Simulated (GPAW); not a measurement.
## Cost against accuracy in the optics of MgI2

Aim: to see which settings the spectrum of MgI2 depends on, and what each costs. The cell comes from an older database entry, whose edges can differ from later determinations, mostly by under a per cent.

Calculated with GPAW 26.7.0; DFT, LDA, plane-wave PAW (GPAW data sets), scalar-relativistic, RPA, optical limit.

The database entry behind the starting cell has ideal inner coordinates that were not refined, so it need not match the best structure at ambient conditions.

**1. The starting structure**

Symmetry: P-3m1, No. 164, trigonal system. The conventional cell has a = 4.140 Å, b = 4.140 Å, c = 6.880 Å, α = 90.00°, β = 90.00°, γ = 120.00°. Nearest to I lie 3 Mg at 2.94 Å. Mg has 6 I at 2.94 Å nearest. Farther neighbours and most contacts between anions are not listed.

**2. Ground state**

The self-consistent density comes first; it also tells whether there is a gap, which decides the occupations and the need for a Drude term.

This step: DFT, LDA, plane-wave PAW (GPAW data sets), scalar-relativistic, ground state (GPAW 26.7.0).

Contents of gs.py:

```python
from ase import Atoms
from ase.dft.bandgap import bandgap
from gpaw import GPAW, PW, FermiDirac

atoms = Atoms(['I', 'I', 'Mg'],
              cell=[[4.140000000019, 0.000000000000, 0.000000000000],
                    [-2.070000000009, 3.585345171684, 0.000000000000],
                    [0.000000000000, 0.000000000000, 6.880000000000]],
              scaled_positions=[[0.666666666667, 0.333333333333, 0.750000000000],
                                [0.333333333333, 0.666666666667, 0.250000000000],
                                [0.000000000000, 0.000000000000, 0.000000000000]],
              pbc=[True, True, True])
atoms.calc = GPAW(mode=PW(400), xc='LDA', kpts={'size': (6, 6, 4), 'gamma': True},
                  occupations=FermiDirac(0.05), maxiter=150, txt='gs.txt')
print('energy (eV)', atoms.get_potential_energy())
print('Fermi level (eV)', atoms.calc.get_fermi_level())
print('valence electrons', atoms.calc.get_number_of_electrons())
print('gap (eV)', bandgap(atoms.calc, output=None)[0])
print('direct gap (eV)', bandgap(atoms.calc, direct=True, output=None)[0])
atoms.calc.write('gs.gpw')
```

Command:

```
$ OMP_NUM_THREADS=1 python gs.py
```

Numbers of over 12 decimals in the logs are rounded to 6 here.

The program printed:

```text
__  _  _
 | _ |_)|_||  |
 |__||  | ||/\| - 26.7.0

Versions:
  Python: 3.12.14
  ASE:    3.29.0
  Numpy:  2.5.5
  Scipy:  1.18.1
  Libxc:  7.0.0

Input parameters:
  mode=PW(ecut=400.0),
  kpts=MonkhorstPack(size=(6, 6, 4), gamma=True),
  maxiter=150,
  occupations=Occupations(name='fermi-dirac', width=0.05, fixmagmom=False),
  xc=XC(name='LDA')

Diagonalizing LCAO Hamiltonian
Converting LCAO to pw mode

             I
[...]
|         14 |         8.981 |     0.000 |
|         15 |         8.981 |     0.000 |

Gap: 3.345 eV
Transition (v -> c):
  (s=0, k=0, n=11, [0.00, 0.00, 0.00]) -> (s=0, k=23, n=12, [0.50, 0.50, 0.50])
Direct/indirect transitions are different
Direct gap: 3.381 eV
Transition at: (s=0, k=0, n=11, [0.00, 0.00, 0.00])

--- standard output ---
energy (eV) -9.037963
Fermi level (eV) 4.071701
valence electrons 24.0
gap (eV) 3.345072
direct gap (eV) 3.380903
[key lines of the parts left out:]
Converged in 9 steps
Free energy:      -9.037963
dipole moment: (-2.993794, -5.185402, -9.950386)  # |e|*Ang
```

Elapsed: 7.6 s, on 1 thread of Arm Neoverse V2, shared host; peak memory 0.15 GiB.

This step gave:

| Item | Value |
| --- | --- |
| energy | -9.038 eV |
| Fermi energy | 4.072 eV |
| gap on the k-mesh | 3.345 eV |
| direct gap on the mesh | 3.381 eV |
| electrons | 24 |

There is a gap, 3.35 eV on this mesh (points off the mesh can give less), so no carriers' term is needed.

**3. Bands for the response**

The response needs many more empty bands than the density does.

This step: DFT, LDA, plane-wave PAW (GPAW data sets), scalar-relativistic, bands at fixed density (GPAW 26.7.0).

Contents of nscf.py:

```python
from ase.dft.bandgap import bandgap
from gpaw import GPAW, FermiDirac

calc = GPAW('gs.gpw').fixed_density(kpts={'size': (12, 12, 6), 'gamma': True}, nbands=66, convergence={'bands': 60},
                                    occupations=FermiDirac(0.001), txt='nscf.txt')
print('gap (eV)', bandgap(calc, output=None)[0])
print('direct gap (eV)', bandgap(calc, direct=True, output=None)[0])
print('top band over the Fermi level (eV)', min(calc.get_eigenvalues(kpt=k)[59] for k in range(len(calc.get_ibz_k_points()))) - calc.get_fermi_level())
calc.write('full.gpw', mode='all')
```

Command:

```
$ OMP_NUM_THREADS=1 python nscf.py
```

The program printed:

```text
Diagonalizing LCAO Hamiltonian
Converting LCAO to pw mode
convergence criteria:
- Maximum integral of absolute [eigenst]ate change: 4e-08 eV^2 / valence electron
maximum number of iterations: 150

SCF iterations
|iter     |      energy | eigst |  dens |
|iter:   1||             | +3.67 |       |
|iter:   2||             | +2.45 |       |
|iter:   3||             | +1.35 |       |
[...]
|iter:  16||             | -7.01 |       |
|iter:  17||             | -7.32 |       |
|iter:  18||             | -7.58c|       |
SCF steps: 18
  __  _  _
 | _ |_)|_||  |
 |__||  | ||/\| - 26.7.0

Versions:
  Python: 3.12.14
  ASE:    3.29.0
  Numpy:  2.5.5
  Scipy:  1.18.1
  Libxc:  7.0.0

Input parameters:
  mode=PW(ecut=400.0),
  convergence={'bands': 60},
  gpts=array([20, 20, 32]),
  kpts=MonkhorstPack(size=(12, 12, 6), gamma=True),
  maxiter=150,
  nbands=66,
  occupations=Occupations(name='fermi-dirac', width=0.001, fixmagmom=False),
  parallel={},
  xc=XC(name='LDA')

--- standard output ---
gap (eV) 3.318677
direct gap (eV) 3.380903
top band over the Fermi level (eV) 28.348620
```

It took 3.9 min on 1 thread; peak memory 0.38 GiB.

Numbers from this step:

```
gap on the k-mesh : 3.319 eV
```

**4. Dielectric function, RPA**

Local fields let the induced charge screen the field inside the cell, which as a rule lowers ε, most along directions where the density is uneven.

This step: DFT, LDA, plane-wave PAW (GPAW data sets), scalar-relativistic, RPA, optical limit (GPAW 26.7.0).

Contents of df.py:

```python
from gpaw.response.df import DielectricFunction

df = DielectricFunction('full.gpw', frequencies={'type': 'nonlinear', 'domega0': 0.03, 'omega2': 8},
                        ecut=30,
                        eta=0.1,
                        nbands=60,
                        txt='df.txt')
for direction in ['x', 'z']:
    df.get_dielectric_function(xc='RPA', direction=direction, filename=f'df_{direction}.csv')
```

Command:

```
$ OMP_NUM_THREADS=1 python df.py
```

The program printed:

```text
Using integrator: PointIntegrator
NonLinearFrequencyDescriptor(from 0.000 to 109.149 eV, 548 points)
Nonperiodic BCs:  [False False False]
Using integrator: PointIntegrator
NonLinearFrequencyDescriptor(from 0.000 to 109.149 eV, 548 points)
Nonperiodic BCs:  [False False False]

Calculating chi0 body with:
    Ground state adapter containing:
    Number of spins: 1
    Number of kpoints: 864
    Number of irreducible kpoints: 100
    Number of completely occupied states: 12
    Number of partially occupied states: 12

    Linear response parametrization:
    q_c: [0.0, 0.0, 0.0]
[...]
Calculating chi0 optical extensions with:
    Ground state adapter containing:
    Number of spins: 1
    Number of kpoints: 864
    Number of irreducible kpoints: 100
    Number of completely occupied states: 12
    Number of partially occupied states: 12

    Linear response parametrization:
    Number of frequency points: 548
    Planewave cutoff: 30.0
    Number of bands: 60
    Number of planewaves: 37
    Broadening (eta): 0.1
Integrating chi0 head and wings.

Symmetries of q_c:
    Direct symmetries (Uq -> q): 12
    Indirect symmetries (TUq -> q): 0
In total 12 allowed symmetries.

100 groups of equivalent kpoints. 88.425926% reduction.

Integral kind: spectral function wings
```

Wall time 22 s (1 thread); peak memory 0.25 GiB.

Read-outs, printed or worked out from the files:

```
electronic dielectric constant ε∞, mean over x, y and z (by symmetry where fewer were run) : 4.240
main peak of Im epsilon, first axis                                                        : 5.969 eV
```

The Im ε has structure finer than the step of the table below, so its rows give means over 0.5 eV, whole bins alone (the curve runs from 0 to 19.9 eV). Peaks (eV: height): E ∥ x 5.97: 7.25, 7.85: 5.83; E ∥ z 4.52: 3.58, 6.18: 6.65, 8.21: 5.57.

Values under the direct gap are tails of Lorentzian lines. Im ε against photon energy; means over each step:

```
photon energy (eV)    E ∥ x    E ∥ z
               0.5  0.00911  0.00703
               1.0   0.0193   0.0148
               1.5   0.0319   0.0244
               2.0   0.0495   0.0377
               2.5   0.0787   0.0595
               3.0    0.153    0.113
               3.5    0.571    0.417
               4.0     1.57     1.46
               4.5     3.75     3.09
               5.0     6.07     2.39
               5.5     6.71     3.17
               6.0     6.52     6.07
               6.5     5.59     5.54
               7.0     5.77     4.76
               7.5     5.04     4.54
               8.0     5.33     4.85
               8.5     3.72     4.91
               9.0     2.63     4.69
               9.5     2.32     3.44
              10.0     2.16     3.30
              10.5     1.85     2.34
              11.0     1.58     1.84
              11.5     1.42     1.49
              12.0     1.23     1.07
              12.5    0.958    0.915
              13.0    0.880    0.853
              13.5    0.714    0.853
              14.0    0.604    0.732
              14.5    0.548    0.654
              15.0    0.530    0.548
              15.5    0.552    0.541
              16.0    0.523    0.464
              16.5    0.487    0.454
              17.0    0.407    0.411
              17.5    0.380    0.394
              18.0    0.417    0.370
              18.5    0.410    0.340
              19.0    0.349    0.356
              19.5    0.323    0.342
```

**5. Bootstrap kernel with scissors of 1.5 eV**

The bootstrap kernel takes its long-range strength from the dielectric function itself, with no typed parameter.

This step: DFT, LDA, plane-wave PAW (GPAW data sets), scalar-relativistic, linear-response TDDFT with the bootstrap kernel, optical limit (GPAW 26.7.0).

Contents of df.py:

```python
from gpaw.response.df import DielectricFunction

df = DielectricFunction('full.gpw', frequencies={'type': 'nonlinear', 'domega0': 0.03, 'omega2': 8},
                        ecut=30,
                        eta=0.1,
                        nbands=60,
                        eshift=1.5,
                        txt='df.txt')
for direction in ['x']:
    df.get_dielectric_function(xc='Bootstrap', direction=direction, filename=f'df_{direction}.csv')
```

Command:

```
$ OMP_NUM_THREADS=1 python df.py
```

The program printed:

```text
Using integrator: PointIntegrator
NonLinearFrequencyDescriptor(from 0.000 to 109.149 eV, 548 points)
Nonperiodic BCs:  [False False False]
Using integrator: PointIntegrator
NonLinearFrequencyDescriptor(from 0.000 to 109.149 eV, 548 points)
Nonperiodic BCs:  [False False False]

Calculating chi0 body with:
    Ground state adapter containing:
    Number of spins: 1
    Number of kpoints: 864
    Number of irreducible kpoints: 100
    Number of completely occupied states: 12
    Number of partially occupied states: 12

    Linear response parametrization:
    q_c: [0.0, 0.0, 0.0]
[...]
Calculating chi0 optical extensions with:
    Ground state adapter containing:
    Number of spins: 1
    Number of kpoints: 864
    Number of irreducible kpoints: 100
    Number of completely occupied states: 12
    Number of partially occupied states: 12

    Linear response parametrization:
    Number of frequency points: 548
    Planewave cutoff: 30.0
    Number of bands: 60
    Number of planewaves: 37
    Broadening (eta): 0.1
Integrating chi0 head and wings.

Symmetries of q_c:
    Direct symmetries (Uq -> q): 12
    Indirect symmetries (TUq -> q): 0
In total 12 allowed symmetries.

100 groups of equivalent kpoints. 88.425926% reduction.

Integral kind: spectral function wings
```

The job ended after 23 s (1 thread; peak memory 0.25 GiB).

Numbers from this step:

```
electronic dielectric constant ε∞ along x : 4.450
main peak of Im epsilon, first axis       : 6.190 eV
```

The runs together. Im ε against photon energy; read off at these points:

```
photon energy (eV)  base run  bootstrap kernel with scissors of 1.5 eV
               0.0         0                                         0
               1.0    0.0192                                    0.0141
               2.0    0.0491                                    0.0329
               3.0     0.141                                    0.0661
               4.0      1.75                                     0.153
               5.0      6.29                                      1.08
               5.5      7.07                                      5.05
               6.0      7.15                                      11.2
               6.2      5.64                                      11.9
               7.0      5.91                                      8.37
               7.8      5.74                                      5.46
               8.0      5.36                                      5.73
               9.0      2.58                                      4.18
              10.0      2.13                                      2.62
              11.0      1.63                                      1.83
              12.0      1.28                                      1.54
              13.0     0.906                                      1.20
              14.0     0.590                                     0.807
              15.0     0.531                                     0.618
              16.0     0.519                                     0.481
              17.0     0.397                                     0.525
              18.0     0.413                                     0.452
              19.0     0.351                                     0.351
```

ε∞ along x goes from 4.38 to 4.45 and the main peak goes from 5.97 to 6.19 eV, at about the same cost with the bands' step included (this step alone took 23 s, against 22 s). Kernel and scissors change together here, so their effects are mixed. The two runs hold different numbers of directions, so their times don't compare closely.

**6. Local-field cutoff, 20 eV**

Local fields come from the short-wavelength part of the response; the cutoff sets how many plane waves describe it.

This step: DFT, LDA, plane-wave PAW (GPAW data sets), scalar-relativistic, RPA, optical limit (GPAW 26.7.0).

Contents of df.py:

```python
from gpaw.response.df import DielectricFunction

df = DielectricFunction('full.gpw', frequencies={'type': 'nonlinear', 'domega0': 0.03, 'omega2': 8},
                        ecut=20,
                        eta=0.1,
                        nbands=60,
                        txt='df.txt')
for direction in ['z']:
    df.get_dielectric_function(xc='RPA', direction=direction, filename=f'df_{direction}.csv')
```

Command:

```
$ OMP_NUM_THREADS=1 python df.py
```

The program printed:

```text
Using integrator: PointIntegrator
NonLinearFrequencyDescriptor(from 0.000 to 109.149 eV, 548 points)
Nonperiodic BCs:  [False False False]
Using integrator: PointIntegrator
NonLinearFrequencyDescriptor(from 0.000 to 109.149 eV, 548 points)
Nonperiodic BCs:  [False False False]

Calculating chi0 body with:
    Ground state adapter containing:
    Number of spins: 1
    Number of kpoints: 864
    Number of irreducible kpoints: 100
    Number of completely occupied states: 12
    Number of partially occupied states: 12

    Linear response parametrization:
    q_c: [0.0, 0.0, 0.0]
[...]
Calculating chi0 optical extensions with:
    Ground state adapter containing:
    Number of spins: 1
    Number of kpoints: 864
    Number of irreducible kpoints: 100
    Number of completely occupied states: 12
    Number of partially occupied states: 12

    Linear response parametrization:
    Number of frequency points: 548
    Planewave cutoff: 20.0
    Number of bands: 60
    Number of planewaves: 23
    Broadening (eta): 0.1
Integrating chi0 head and wings.

Symmetries of q_c:
    Direct symmetries (Uq -> q): 12
    Indirect symmetries (TUq -> q): 0
In total 12 allowed symmetries.

100 groups of equivalent kpoints. 88.425926% reduction.

Integral kind: spectral function wings
```

The job ended after 23 s (1 thread; peak memory 0.23 GiB).

This step gave:

```
main peak of Im epsilon, E along z        : 6.196 eV
electronic dielectric constant ε∞ along z : 3.961
```

The local-field cutoff is low, so local fields may not be converged.

The Im ε has structure finer than the step of the table below, so its rows give means over 1 eV, whole bins alone (the curve runs from 0 to 19.9 eV). Peaks (eV: height): base run 4.5: 3.58, 6.2: 6.65, 8.2: 5.57; local-field cutoff, 20 eV 4.5: 3.61, 6.2: 6.56, 8.2: 5.57.

The runs together. Table of Im ε by photon energy; means over each step:

```
photon energy (eV)  base run  local-field cutoff, 20 eV
                 1    0.0150                     0.0150
                 2    0.0387                     0.0387
                 3     0.145                      0.145
                 4      1.59                       1.61
                 5      2.59                       2.58
                 6      5.51                       5.45
                 7      4.81                       4.74
                 8      4.85                       4.85
                 9      4.44                       4.51
                10      3.06                       3.10
                11      1.89                       1.90
                12      1.11                       1.12
                13     0.880                      0.890
                14     0.738                      0.744
                15     0.565                      0.570
                16     0.481                      0.486
                17     0.420                      0.420
                18     0.367                      0.361
                19     0.344                      0.345
```

ε∞ along z stays at 3.96 and the main peak along z stays at 6.20 eV, at about the same cost with the bands' step included (this step alone took 23 s, against 22 s). The two runs hold different numbers of directions, so their times don't compare closely.

**7. Another setting tried**

In this try the input is made faulty on purpose, to show what that does.

Contents of df.py:

```python
from gpaw.response.df import DielectricFunction

df = DielectricFunction('full.gpw', frequencies={'type': 'nonlinear', 'domega0': 0.03, 'omega2': 8},
                        ecut=30,
                        eta=0.1,
                        nbands=60,
                        txt='df.txt')
for direction in ['w']:
    df.get_dielectric_function(xc='RPA', direction=direction, filename=f'df_{direction}.csv')
```

Command:

```
$ OMP_NUM_THREADS=1 python df.py
```

The program printed:

```text
Using integrator: PointIntegrator
NonLinearFrequencyDescriptor(from 0.000 to 109.149 eV, 548 points)
Nonperiodic BCs:  [False False False]
Using integrator: PointIntegrator
NonLinearFrequencyDescriptor(from 0.000 to 109.149 eV, 548 points)
Nonperiodic BCs:  [False False False]

Calculating chi0 body with:
    Ground state adapter containing:
    Number of spins: 1
    Number of kpoints: 864
    Number of irreducible kpoints: 100
    Number of completely occupied states: 12
    Number of partially occupied states: 12

    Linear response parametrization:
    q_c: [0.0, 0.0, 0.0]
    Number of frequency points: 548
    Planewave cutoff: 30.0
    Number of bands: 60
    Number of planewaves: 37
    Broadening (eta): 0.1

Integrating chi0 body.

Symmetries of q_c:
    Direct symmetries (Uq -> q): 12
    Indirect symmetries (TUq -> q): 0
In total 12 allowed symmetries.

100 groups of equivalent kpoints. 88.425926% reduction.

Integral kind: spectral function

Calculating chi0 optical extensions with:
    Ground state adapter containing:
    Number of spins: 1
    Number of kpoints: 864
    Number of irreducible kpoints: 100
    Number of completely occupied states: 12
    Number of partially occupied states: 12

    Linear response parametrization:
    Number of frequency points: 548
    Planewave cutoff: 30.0
    Number of bands: 60
    Number of planewaves: 37
    Broadening (eta): 0.1
Integrating chi0 head and wings.

Symmetries of q_c:
    Direct symmetries (Uq -> q): 12
    Indirect symmetries (TUq -> q): 0
In total 12 allowed symmetries.

100 groups of equivalent kpoints. 88.425926% reduction.

Integral kind: spectral function wings

--- standard output ---
[traceback left out]
KeyError: 'w'
```

The job ended after 23 s (1 thread; peak memory 0.25 GiB).

The run ended with an error.

The fault put into the input: a direction that is no axis.

The base run's input doesn't have this fault.

[end of part 1 of 2]

[Machine, clock and banner lines and Python warnings are left out of the logs.]

[Logs are printed without paths, hosts, clocks, repeated set-up lines and the standing remarks that a program may print on its own settings, such as how far it seeks lower states.]

[Hosts, paths, dates, database ids (printed as entryN), source tags and the programs' standing remarks are cut or masked in the printed files.]
